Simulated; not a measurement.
# Monolayer T-CdCl2, strain +1 %: surface electronic structure, part 2 of 2

How far below the vacuum do the levels of monolayer T-CdCl2, strain +1 % lie, and where along the normal do they sit? Spin–orbit coupling is left out of the bands unless a step names it.

DFT, PBEsol, plane-wave PAW, scalar-relativistic; PAW set soft_1.

So far, gap on the k-mesh (eV): step 2 (relaxing the atoms) 3.96.

### Step 3. Bands by layer (continued)

The DOS has structure finer than the step of the table below, so its rows give means over 1 eV, whole bins alone (the curve runs from -15.3 to 9.49 eV). Peaks (eV: height): total -12.9: 11.0, -5.9: 21.5, -1.1: 4.72, -0.1: 11.3; Cl 3p -3.2: 2.71, -1.1: 4.54, -0.1: 10.6; Cd 4d -5.9: 20.7; Cl 3s -12.9: 10.6; Cd 5s -13.3: 0.282, -3.2: 1.18, 5.1: 1.91.

* holds the states left over by the projection beside any projected weight of its own. DOS against E, zero at the valence-band maximum; means over each step; values in states/eV/cell:

```csv
E (eV),total,Cl 3p,Cd 4d,Cl 3s,Cd 5s,Cd 5p*
-14,0.0948,6.3e-4,1.3e-4,0.0780,0.0160,1.2e-5
-13,3.91,0.0159,0.0751,3.68,0.126,0.00112
-12,0,0,0,1.5e-5,0,0
-11,0,0,0,0,0,0
-10,0,0,0,0,0,0
-9,0,0,0,0,0,0
-8,0,0,0,0,0,0
-7,0.0506,0.00392,0.0465,8.1e-5,9.4e-6,8.6e-5
-6,9.95,0.406,9.45,0.0719,0.0127,0.0104
-5,0.00172,3.8e-5,0.00164,3.8e-5,0,0
-4,0.00590,0.00389,1.8e-4,5.0e-5,0.00176,3.1e-5
-3,2.06,1.41,0.0710,0.0677,0.501,0.0174
-2,2.54,2.37,0.0634,0.0125,0.0153,0.0794
-1,3.22,3.09,0.0511,0.00441,0.00306,0.0696
0,4.17,3.92,0.235,0.00151,8.6e-4,0.0167
1,0,0,0,0,0,0
2,0,0,0,0,0,0
3,0,0,0,0,0,0
4,0.163,0.0409,2.3e-4,0.0172,0.102,0.00322
5,1.78,0.525,0.00128,0.0540,1.08,0.130
6,0.147,0.0165,2.4e-5,4.1e-4,0.0323,0.0982
7,1.12,0.0171,1.5e-4,0.00281,0.0164,1.09
8,2.17,0.0287,3.4e-4,0.00181,0.0130,2.12
```

Sums over each group's atoms; a table of it gives point samples, which can step over narrow peaks. The DOS of the group by E, zero at the valence-band maximum; values in states/eV:

```csv
E (eV),layer 2: Cd 4d,layer 1: Cl 3p,layer 3: Cl 3p,layer 1: Cl 3s,layer 3: Cl 3s,layer 2: Cd 5s
-14,0,0,0,5.6e-5,5.6e-5,2.5e-5
-13,0.166,0.0145,0.0145,3.64,3.64,0.125
-12,0,0,0,0,0,0
-11,0,0,0,0,0,0
-10,0,0,0,0,0,0
-9,0,0,0,0,0,0
-8,0,0,0,0,0,0
-7,0,0,0,0,0,0
-6,15.6,0.285,0.285,0.0615,0.0615,0.0243
-5,0,0,0,0,0,0
-4,0,0,0,0,0,0
-3,0.0850,0.792,0.792,0.0437,0.0437,0.636
-2,0.0766,1.13,1.13,0.00397,0.00397,0.00118
-1,0.0580,1.83,1.83,0.00313,0.00313,0.00382
0,0.437,3.36,3.36,9.9e-4,9.9e-4,9.4e-4
1,0,0,0,0,0,0
2,0,0,0,0,0,0
3,0,0,0,0,0,0
4,2.6e-4,0.0190,0.0190,0.00914,0.00914,0.101
5,0.00239,0.407,0.407,0.0449,0.0449,1.67
6,0,4.6e-5,4.6e-5,5.4e-5,5.4e-5,0
7,1.4e-4,0.00913,0.00913,0.00170,0.00170,0.0198
8,2.7e-4,0.00835,0.00835,5.6e-4,5.6e-4,0.00763
9,4.3e-4,0.0212,0.0212,5.8e-4,5.8e-4,0.00548
```

This run's widths, added to any smearing of the DOS itself: Gaussian 0.45 eV, Lorentzian 0.2 eV plus 0.03 an eV of depth. Intensity against binding energy, zero at the valence-band maximum; values in % of the maximum within 13 eV:

```csv
binding energy (eV),21.2 eV,150 eV,1486.7 eV,5950 eV
-1,3.08,3.13,0.503,0.495
0,84.3,84.3,10.6,9.43
1,61.0,60.9,6.48,5.82
2,43.4,43.7,5.17,5.06
3,27.4,29.7,4.99,8.73
4,3.85,4.25,2.13,2.46
5,5.71,6.64,7.89,8.00
6,64.2,74.5,99.5,99.5
7,6.29,7.37,9.17,9.26
8,1.37,1.80,1.91,2.06
9,0.643,1.10,0.919,1.15
10,0.387,1.11,0.672,1.09
11,0.263,1.82,0.803,1.74
12,-,6.57,2.37,6.26
13,-,48.7,16.7,46.5
14,-,7.68,2.68,7.41
15,-,1.74,0.645,1.66
```

Maxima picked by a test of local sharpness, so broad peaks and shoulders can be missing; peaks within 0.45 eV of a curve's cut are left out. Valence peaks, by row:

```csv
photon energy (eV),binding energy (eV),height (% of the maximum within 13 eV),main shell,its share (%)
21.2,6.036,64.61,Cd 4d,88.65
21.2,1.186,63.81,Cl 3p,98.96
21.2,0.1861,100,Cl 3p,97.9
150,12.99,48.9,Cl 3s,97.85
150,6.036,74.9,Cd 4d,88.55
150,1.186,63.77,Cl 3p,98.6
150,0.1861,100,Cl 3p,97.49
1487,12.99,16.81,Cl 3s,94.12
1487,5.986,100,Cd 4d,98.92
1487,3.086,5.049,Cl 3p,46.36
1487,1.186,6.748,Cl 3p,83.59
1487,0.1861,12.37,Cl 3p,70.71
5950,12.99,46.69,Cl 3s,96.58
5950,5.986,100,Cd 4d,98.13
5950,3.086,8.928,Cd 5s,49.51
5950,1.236,6.084,Cl 3p,76.96
5950,0.1861,11,Cl 3p,66.19
```

From the valence-band maximum. Planar mean, electrostatic potential against z:

z (Å), planar mean, electrostatic potential (eV) and a bar from the least value:
```
      0.0       7.99 ##############################
      0.5       7.99 ##############################
      1.0       7.99 ##############################
      1.5       7.99 ##############################
      2.0       7.99 ##############################
      2.5       7.99 ##############################
      3.0       7.99 ##############################
      3.5       7.99 ##############################
      4.0       7.99 ##############################
      4.5       7.99 ##############################
      5.0       7.98 ##############################
      5.5       7.96 ##############################
      6.0       7.81 ##############################
      6.5       7.01 ###########################
      7.0       2.70 ################
      7.5      -1.64 ####
      8.0      -2.04 ###
      8.5      -1.86 ###
      9.0      -3.00 
      9.5      -1.72 ###
     10.0      -2.08 ##
     10.5      -1.18 #####
     11.0       3.85 ###################
     11.5       7.28 ############################
     12.0       7.86 ##############################
     12.5       7.97 ##############################
     13.0       7.99 ##############################
     13.5       7.99 ##############################
     14.0       7.99 ##############################
     14.5       7.99 ##############################
     15.0       7.99 ##############################
     15.5       7.99 ##############################
     16.0       7.99 ##############################
     16.5       7.99 ##############################
     17.0       7.99 ##############################
     17.5       7.99 ##############################
```

The intensity has structure finer than the step of the table below, so its rows give means over 1 eV, whole bins alone (the curve runs from -15.3 to 1.39 eV). Peaks (eV: height): Cl K-beta -0.2: 99.8; Cl K-beta, E along x -0.2: 84.6; Cl K-beta, E along y -0.2: 84.6; Cl K-beta, E along z -0.2: 130; Cl L2,3 -13.0: 99.1.

Shapes are the site's partial DOS without matrix elements, which overweights lines from ligand s bands. The intensity by emission energy less the core level's binding energy, zero at the valence-band maximum; means over each step; values in % of the unpolarised maximum:

```csv
emission energy less the core level's binding energy (eV),Cl K-beta,"Cl K-beta, E along x","Cl K-beta, E along y","Cl K-beta, E along z","Cl L2,3"
-14,0.298,0.244,0.244,0.407,12.7
-13,0.452,0.325,0.325,0.705,69.0
-12,0.368,0.338,0.338,0.429,10.3
-11,0.406,0.407,0.407,0.405,2.05
-10,0.516,0.530,0.530,0.490,0.886
-9,0.713,0.743,0.743,0.653,0.500
-8,1.14,1.22,1.22,0.993,0.336
-7,3.05,3.43,3.43,2.28,0.347
-6,7.17,7.70,7.70,6.10,1.73
-5,4.26,4.48,4.48,3.81,0.294
-4,9.52,10.7,10.7,7.10,0.205
-3,32.8,34.8,34.8,28.8,1.66
-2,56.1,59.9,59.9,48.5,0.515
-1,75.7,76.2,76.2,74.7,0.194
0,73.6,64.0,64.0,92.7,0.0979
```

Sums over each group's atoms; left-over states aren't shared out by site. Site centres, by row:

```csv
group,element,shell,occupied states,centre of occupied part (eV),centre up to the window's top (eV)
layer 1,Cl,3s,1.959,-12.67,-12.33
layer 1,Cl,3p,5.607,-1.38,-0.9929
layer 2,Cd,5s,0.6766,-5.233,1.461
layer 2,Cd,4d,9.99,-5.866,-5.863
layer 3,Cl,3s,1.959,-12.67,-12.33
layer 3,Cl,3p,5.607,-1.38,-0.9929
```

Window up to 9.5 eV. Shell moments, by row:

```csv
element,shell,occupied states an atom,centre of occupied part (eV),rms width of occupied part (eV),centre up to the window's top (eV),rms width up to the window's top (eV)
Cl,3s,1.959,-12.67,1.787,-12.33,3.014
Cl,3p,5.607,-1.38,1.422,-0.9929,2.122
Cd,5s,0.6766,-5.233,4.169,1.461,5.54
Cd,5p*,0.1947,-1.879,1.512,8.128,1.9
Cd,4d,9.99,-5.866,1.216,-5.863,1.231
```

Shapes are the site's partial DOS without matrix elements, which overweights lines from ligand s bands. Emission peaks, by row:

```csv
line,energy (eV),height (%)
Cl K-beta,-6.136,8.479
Cl K-beta,-1.136,76.68
Cl K-beta,-0.1861,100
"Cl K-beta, E along x",-6.136,9.258
"Cl K-beta, E along x",-1.236,79.81
"Cl K-beta, E along x",-0.1861,84.94
"Cl K-beta, E along y",-6.136,9.258
"Cl K-beta, E along y",-1.236,79.81
"Cl K-beta, E along y",-0.1861,84.94
"Cl K-beta, E along z",-5.986,7.245
"Cl K-beta, E along z",-0.1861,130.1
"Cl L2,3",-12.99,100
```

The spectra weight each projected shell by its atomic cross section (Dirac–Hartree–Slater) and angular factor, for unpolarised light with the analyser at 54.7° from the beam. Broadening, on top of any smearing of the DOS itself: a Gaussian of 0.45 eV and a Lorentzian of 0.2 eV plus 0.03 times the binding energy (full widths), Fermi edge at 20 K. Each atom is damped by exp[−depth/(λ cos θ)], θ = 45° from the normal, λ from the universal curve. Curves are cut 10 eV under the photon energy, above any shell that the free atom's threshold puts out of reach, or at the lower edge of the window: 11.2 eV at 21.2 eV, 15.3 eV at 150 eV, 15.3 eV at 1486.7 eV and 15.3 eV at 5950 eV. A star in tables and legends marks shells that hold the states left over by the projection (0.7 % of the filled ones), a stand-in for orbitals that the files don't project on. Dipole terms alone, which is rough above 3 keV; no background, satellites or final-state effects.

How the area divides among the shells (%):

```csv
shell,21.2 eV,150 eV,1486.7 eV,5950 eV
Cl 3s,0.0,18.4,13.9,31.3
Cl 3p,76.4,59.6,12.2,8.0
Cd 5s,0.0,0.5,0.7,3.1
Cd 4d,23.5,21.5,73.1,57.3
```

Cross sections used, in Mb an electron:

```csv
shell,21.2 eV,150 eV,1486.7 eV,5950 eV
Cl 3s,-,0.079,0.0012,4.5e-5
Cl 3p,2.7,0.088,3.8e-4,4.0e-6
Cd 5s,0.0084,0.012,3.6e-4,2.6e-5
Cd 4d,0.96,0.037,0.0026,3.2e-5
```

Regions along c: top from 10.0 to 14.3 Å, middle from 8.4 to 9.6 Å.

States with weight above 0.08 nearest the zero at K of the zone, within the window kept, -6.0 to 5.4 eV (levels that the program groups as degenerate share a row):

```csv
E (eV),"weight, total","weight, top","weight, middle"
-5.90,2.00,0.04,1.83
-5.87,1.00,0.03,0.71
-3.29,1.00,0.27,0.22
-2.03,2.00,0.59,0.45
-1.64,1.00,0.38,0.04
-0.19,2.00,0.63,0.33
```

States with weight above 0.08 nearest the zero at Γ of the zone, within the window kept, -6.0 to 5.4 eV (levels that the program groups as degenerate share a row):

```csv
E (eV),"weight, total","weight, top","weight, middle"
-5.92,2.00,0.02,1.70
-2.48,1.00,0.26,0.29
-0.60,2.00,0.75,0.12
-0.52,1.00,0.30,0.15
0.00,2.00,0.71,0.28
3.96,1.00,0.23,0.25
```

States with weight above 0.08 nearest the zero at M of the zone, within the window kept, -6.0 to 5.4 eV (levels that the program groups as degenerate share a row):

```csv
E (eV),"weight, total","weight, top","weight, middle"
-5.92,1.00,0.05,0.70
-5.80,1.00,0.00,0.93
-5.74,1.00,0.03,0.81
-3.24,1.00,0.26,0.27
-2.57,1.00,0.32,0.16
-1.50,1.00,0.34,0.12
-1.13,1.00,0.32,0.16
-0.10,1.00,0.28,0.20
-0.01,1.00,0.37,0.11
4.88,1.00,0.24,0.32
```

The largest force component on a free atom is 0.046 eV/Å, a little over the usual target of 0.03 eV/Å.

### Step 4. Results

```yaml
ionisation_potential: 7.99 eV
electron_affinity_kohn_sham: 4.03 eV
```

What this shows: The valence top of monolayer T-CdCl2, strain +1 % lies 7.99 eV below the vacuum and the lowest empty level 4.03 eV. The gap on the path is direct at Γ. At 21.2 eV the valence spectrum has its highest listed peaks within 10.8 eV at 0.2 eV (Cl 3p), 1.2 eV (Cl 3p) and 6.0 eV (Cd 4d). At 1486.7 eV the valence spectrum has its highest listed peak within 13 eV at 6.0 eV (Cd 4d). The shell named is the one with most of the intensity, cross sections included, not always the one with most states there. In the main run, from 1486.7 eV towards hard X-rays the Cl 3s share grows by 17 points, as its cross section falls more slowly with photon energy than those of the shells it gains on. The strain counts from the parent's lattice, not from this functional's own. Semilocal functionals put filled localised shells such as Cd 4d too near the top of the filled states. Spin–orbit coupling is left out, which matters for the heavy atoms here. The affinity uses the Kohn–Sham gap, which is too small, so the true affinity is lower and the true ionisation potential usually higher.

Wall times of the underlying runs (CdCl2, 3 atoms, cutoff 420 eV), all on 4 threads of Arm Neoverse V1, shared host:

| run | level | k-mesh | wall time |
| --- | --- | --- | --- |
| relaxation of atoms | PBEsol+D3(BJ) | 6×6×1 | 2.3 s |
| SCF, states at listed k-points and DOS | PBEsol | 12×12×1 | 4.2 s |

[Logs are printed without paths, hosts, clocks, repeated set-up lines and the standing remarks that a program may print on its own settings, such as how far it seeks lower states.]

[Hosts, paths, dates, database ids (printed as entryN), source tags and the programs' standing remarks are cut or masked in the printed files.]

[Maps of the electrostatic potential energy from the program leave out the sawtooth potential of an applied field or a dipole correction, so their vacuum need not be flat; work functions include it.]
